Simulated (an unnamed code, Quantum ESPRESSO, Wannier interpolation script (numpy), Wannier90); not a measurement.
# Spin Hall response of Os

Wanted: a Wannier model of Os with spin–orbit coupling and its spin Hall conductivity.

Calculated with the unnamed code; PBE, plane waves, spinors with spin–orbit coupling; Wannier interpolation.

Report form: the programs' logs are mostly left out.

## (1) Set-up

It takes space group P6_3/mmc (No. 194, hexagonal). The conventional cell has a = 2.734 Å, b = 2.734 Å, c = 4.320 Å, α = 90.00°, β = 90.00°, γ = 120.00°. Nearest to Os lie 12 Os at 2.68 to 2.73 Å.

The cell is taken from the Crystallography Open Database. 

## (2) The state with spin–orbit coupling

A spin Hall current needs spin–orbit coupling here, so the states are spinors from the start. The run fixes the density and the energy scale for the windows of the Wannier step. A path through the zone is solved too, as a test for the model.

input.yaml

```yaml
crystal:
  lattice:
    - [2.7341, 0.0, 0.0]
    - [-1.36705, 2.3678000565, 0.0]
    - [0.0, 0.0, 4.3197]
  atoms:
    - { symbol: Os, position: [0.3333333333, 0.6666666667, 0.25] }
    - { symbol: Os, position: [0.6666666667, 0.3333333333, 0.75] }
kpoints:
  mp_grid: { grid: [9, 9, 5] }
  band_path:
    path:
      - [0.0, 0.0, 0.0]
      - [0.5, 0.0, 0.0]
      - [0.3333333333, 0.3333333333, 0.0]
      - [0.0, 0.0, 0.0]
      - [0.0, 0.0, 0.5]
      - [0.5, 0.0, 0.5]
    npoints: 15
scf:
  occupations: { method: fermi_dirac, width: 0.05 }
  n_extra_bands: 22
  max_iter: 120
hamiltonian:
  xc: pbe
magnetization:
  noncollinear: true
  spin_orbit: true
output:
  write_bands: true
  eigenvalues: true
checkpoint:
  write: ck
```

Launch:

```console
> dft run input.yaml --threads 2 --pin off --max-ram 6144MiB --backend cpu --events-out ev --progress --plain --runs-dir out
```

The job ended after 9.6 s (2 threads of Arm Neoverse V2, shared host; peak memory 0.39 GiB).

Numbers from this step:

```yaml
fermi_energy: 26.25 eV
```

The run, held to time reversal, converged; its Fermi energy lies at 26.25 eV on this program's zero.

## (3) Wannier functions

Hall sums need up to millions of k-points, far too many to solve directly. Wannier functions carry the Hamiltonian from a coarse mesh to any point. States in the frozen window are kept exactly on the mesh, and the wide outer window gives the s and p orbitals states to project on.

Trial orbitals: Os 6s, Os 6p and Os 5d (36 spinor functions). The windows are counted from the Fermi energy of the run before: outer to 42.9 eV above it, frozen to 3.0 eV.

input.yaml, the sections that differ from step 2:

```yaml
kpoints:
  mp_grid: { grid: [9, 9, 5] }
checkpoint:
  read: ck
output:
  wannier:
    kmesh: [6, 6, 3]
    projections:
      - { species: Os, l: s, shell: 6 }
      - { species: Os, l: p, shell: 6 }
      - { species: Os, l: d, shell: 5 }
    seedname: w
    disentanglement: { window: [14.96, 69.12], frozen_window: [14.96, 29.25] }
# crystal, scf, hamiltonian, magnetization: as in step 2
```

The job ended after 26 s (2 threads; peak memory 0.83 GiB).

The run wrote the overlaps, projections and energies for the next step.

## (4) Berry-phase sums

The spin Berry curvature peaks sharply where spin–orbit coupling splits states near the Fermi energy, so the sum is repeated on finer meshes, and a temperature smooths the occupation step.

A script picks the subspace from the projections, lowers the spread by a short descent, and takes spin and orbital operators from the orthonormalised projections. Pairs of states closer than 0.02 eV are damped in the spin and orbital sums (the key broadening serves the optics alone). Meshes are rounded to multiples of the Wannier mesh, and the results are averaged over the point group, which imposes its zeros and equalities. The tops of the windows are set anew from the energies on the Wannier mesh. The key l_leaves_out drops the listed p shells from the orbital operator. 

berry.in

```
seed = w
model = projections
fermi_energy = 26.25177
temperature = 100
threads = 2
electrons = 16
meshes = 24 24 12  54 54 27  78 78 39
reduce_mesh = true
outer_window = 14.96 68.44
frozen_window = 14.96 29.25
subspace_iterations = 15
spread_steps = 150
start = atomic
l_leaves_out = 3 4  # p shells of the metals
broadening = 0.2
bands_file = bands.tsv
path = 0 0 0  0.5 0 0  0.33333333 0.33333333 0  0 0 0  0 0 0.5  0.5 0 0.5
check_window = 1.5
```

Launch:

```console
> python berry.py berry.in
```

The job ended after 69 s (2 threads; peak memory 0.55 GiB; 1.8 min of CPU time).

Counting electrons on the dense mesh moves the Fermi energy by -117 meV from the typed one; the mesh and smearing of the self-consistent run and the miss of the model all enter. All sums of the script use the moved value.

The model follows the run's bands within 1.5 eV of the Fermi energy to 20 meV r.m.s. and 183 meV at worst, inside the 50 and 400 meV that were set as limits.

Wannier model against the run's bands. Electronic bands along the path, in eV, zero at the Fermi level of the self-consistent run; # counts the bands kept:

```tsv
point	#11	#12	#13	#14	#15	#16	#17	#18
Γ	-1.99	-1.99	-1.73	-1.73	-1.37	-1.37	-0.31	-0.31
0.47 of the way	-2.13	-2.13	-1.45	-1.42	-0.98	-0.97	-0.58	-0.55
M	-2.00	-2.00	1.91	1.91	2.21	2.21	2.76	2.76
0.47 of the way	-1.89	-1.89	1.45	1.47	1.97	1.97	2.28	2.28
K	-1.48	-1.48	1.10	1.10	1.58	1.58	1.92	1.92
0.47 of the way	-2.15	-2.15	-0.89	-0.89	0.18	0.18	1.11	1.12
Γ	-1.99	-1.99	-1.73	-1.73	-1.37	-1.37	-0.31	-0.31
0.47 of the way	-2.49	-2.49	-2.08	-2.08	-0.91	-0.91	-0.66	-0.66
A	-3.10	-3.10	-3.07	-3.07	0.70	0.70	0.71	0.71
0.47 of the way	-2.11	-2.10	-2.10	-2.09	0.67	0.68	0.68	0.69
L	-0.36	-0.36	-0.36	-0.36	2.18	2.18	2.19	2.19
```

The same for DFT:

```tsv
point	#11	#12	#13	#14	#15	#16	#17	#18
Γ	-1.99	-1.99	-1.73	-1.73	-1.37	-1.37	-0.31	-0.31
M	-2.00	-2.00	1.91	1.91	2.21	2.21	2.76	2.76
K	-1.48	-1.48	1.10	1.10	1.58	1.58	1.92	1.92
Γ	-1.99	-1.99	-1.73	-1.73	-1.37	-1.37	-0.31	-0.31
A	-3.10	-3.10	-3.10	-3.10	0.68	0.68	0.68	0.68
L	-0.39	-0.39	-0.39	-0.39	2.18	2.18	2.18	2.18
```

On the meshes from coarse to fine the spin Hall component z:xy at 100 K reads -68, -33 and -52 (hbar/e) S/cm. The last step changes it by about 36 %, so the sum is not converged.

T = 100 K, mesh [78, 78, 39]. Table of spin Hall conductivity by shift of the Fermi energy, zero at the neutral filling; values in (hbar/e) S/cm:

```tsv
shift of the Fermi energy (eV)	z:xy	x:yz	y:zx
-1.50	-206	-343	-388
-1.35	-69.1	-137	-245
-1.20	162	122	-66.1
-1.05	16.8	-199	-88.3
-0.95	-121	-149	-35.7
-0.80	-232	-337	-166
-0.65	-306	-377	-186
-0.50	-292	-418	-161
-0.35	-240	-426	-151
-0.20	-166	-316	-144
-0.05	-89.1	-249	-152
0.00	-51.5	-276	-99.8
0.05	-38.4	-243	-126
0.20	50.5	-253	-84.8
0.35	138	-182	-1.7
0.50	260	-6.4	127
0.65	370	210	268
0.80	421	12	357
0.95	514	104	575
1.05	556	-38.6	591
1.20	476	-311	431
1.35	340	-127	587
1.50	334	142	713
```

The orbital current is built from atom-centred L of d and f shells and p of p-block atoms; its size, and at times its sign, hang on that choice and on the model.

T = 100 K, mesh [78, 78, 39]. Table of orbital Hall conductivity by shift of the Fermi energy, zero at the neutral filling; values in (hbar/e) S/cm:

```tsv
shift of the Fermi energy (eV)	z:xy	x:yz	y:zx
-1.50	4354	5081	3916
-1.40	4282	5005	3970
-1.35	4267	4969	3992
-1.25	4267	4875	4011
-1.20	4285	4835	4030
-1.10	4380	4781	4054
-1.00	4415	4749	4067
-0.95	4417	4750	4083
-0.85	4360	4735	4105
-0.75	4300	4701	4106
-0.70	4306	4693	4080
-0.60	4236	4700	4121
-0.55	4228	4710	4106
-0.45	4185	4725	4124
-0.35	4146	4729	4126
-0.30	4140	4744	4128
-0.20	4103	4738	4114
-0.10	4078	4722	4108
-0.05	4062	4731	4094
0.00	4048	4730	4105
0.05	4033	4734	4093
0.10	4019	4740	4088
0.20	3997	4740	4078
0.30	3965	4734	4075
0.35	3957	4717	4074
0.45	3939	4697	4050
0.55	3915	4667	4032
0.60	3848	4636	4051
0.70	3673	4576	4119
0.75	3565	4518	4179
0.85	3492	4467	4176
0.95	3354	4445	4302
1.00	3313	4396	4312
1.10	3211	4109	4204
1.20	3057	3837	4188
1.25	2968	3702	4213
1.35	2835	3548	4128
1.40	2783	3464	4054
1.50	2785	3313	3836
```

Lorentzian half width 0.2 eV; sound only where both levels lie in the frozen window. Interband conductivity against photon energy:

```tsv
photon energy (eV)	Re xx = Re yy (S/cm)	Re zz (S/cm)
0.000	1273	1589
0.200	1502	1842
0.400	1984	2525
0.600	2225	3321
0.800	2374	4175
1.000	2465	5701
1.200	2570	7527
1.400	2743	7725
1.600	3120	6450
1.800	3868	5599
2.000	5199	5670
2.200	7622	6809
2.400	11493	8869
2.600	15084	11359
2.800	17070	13132
3.000	16992	12821
3.200	15543	11320
3.400	14334	10219
3.600	13696	9850
3.800	13530	9773
4.000	13867	9954
4.200	14631	10534
4.400	14437	11109
4.600	13118	11466
4.800	11601	11734
5.000	10487	12097
5.200	9577	12099
5.400	8575	10993
5.600	7787	9275
5.800	7481	7900
6.000	7279	7053
```

## (5) Another try

One choice of the model is changed to see whether the results hang on it: no averaging over the point group.

berry.in: that of step 4 with these lines changed.

```diff
@@ -6,4 +6,3 @@
 electrons = 16
-meshes = 24 24 12  54 54 27  78 78 39
-reduce_mesh = true
+meshes = 24 24 12
 outer_window = 14.96 68.44
@@ -15,2 +14,4 @@
 broadening = 0.2
+symmetrise = false
+reduce_mesh = false
 bands_file = bands.tsv
```

Launch:

```console
> python berry.py berry.in
```

The job ended after 41 s (2 threads; peak memory 0.55 GiB; 55 s of CPU time).

Read from the output:

```
gauge-invariant spread                             : 31.09 Å²
miss along the path near the Fermi energy, r.m.s.  : 0.02002 eV
miss along the path near the Fermi energy, largest : 0.1826 eV
total spread                                       : 40.35 Å²
```

On the same mesh the spin Hall value goes from -67.9 to -68 (hbar/e) S/cm, a change of 0.15 %, so on this mesh it hardly hangs on this choice.

## (6) A changed input

One choice of the model is changed to see whether the results hang on it: another start of the spread descent.

berry.in: that of step 5 with these lines changed.

```diff
@@ -6,3 +6,4 @@
 electrons = 16
-meshes = 24 24 12
+meshes = 24 24 12  54 54 27
+reduce_mesh = true
 outer_window = 14.96 68.44
@@ -11,7 +12,5 @@
 spread_steps = 150
-start = atomic
 l_leaves_out = 3 4  # p shells of the metals
 broadening = 0.2
-symmetrise = false
-reduce_mesh = false
+start = sp3
 bands_file = bands.tsv
```

Launch:

```console
> python berry.py berry.in
```

Run time: 45 s. Hardware: 2 threads; peak memory 0.55 GiB; 63 s of CPU time.

Numbers from this step:

* gauge-invariant spread: 31.09 Å²
* miss along the path near the Fermi energy, r.m.s.: 0.02263 eV
* miss along the path near the Fermi energy, largest: 0.2314 eV
* total spread: 40.01 Å²

On the same mesh the spin Hall value goes from -33.2 to -47 (hbar/e) S/cm, a change of 42 %, so this choice matters.

## (7) What came out

```
spin Hall conductivity z:xy (spin:current,field) at 100 K                                        : -52 (hbar/e) S/cm
orbital Hall conductivity z:xy at 100 K, atom-centred L of d and f shells and p of p-block atoms : 4048 (hbar/e) S/cm
Wannier functions                                                                                : 36, miss along the path 20 meV r.m.s. near the Fermi energy
```

**Reading.** The spin Hall conductivity z:xy is -52 (hbar/e) S/cm (in doubt, see below). The largest component of the tensor is another one, x:yz with -276 on the last mesh and -258 on the one before. In doubt: the spin Hall value (on the coarsest mesh the averaging over the point group removed a part that isn't small against it). Only the intrinsic part is computed; wherever there are carriers, scattering adds side-jump and skew parts of either sign.

[Logs and program files are shortened in this print: banners, set-up blocks, solver, clock and traceback lines can be left out without a mark of their own.]

[Logs are printed without paths, hosts, clocks, repeated set-up lines and the standing remarks that a program may print on its own settings, such as how far it seeks lower states.]

[Hosts, paths, dates, database ids (printed as entryN), source tags and the programs' standing remarks are cut or masked in the printed files.]

[Where a cell is said to come from a database of computed structures, the database is the Materials Project.]

[Lattice constants of own cells that a recipe calls measured were typed without a cited source.]

[This study's Quantum ESPRESSO runs used version 7.5.]
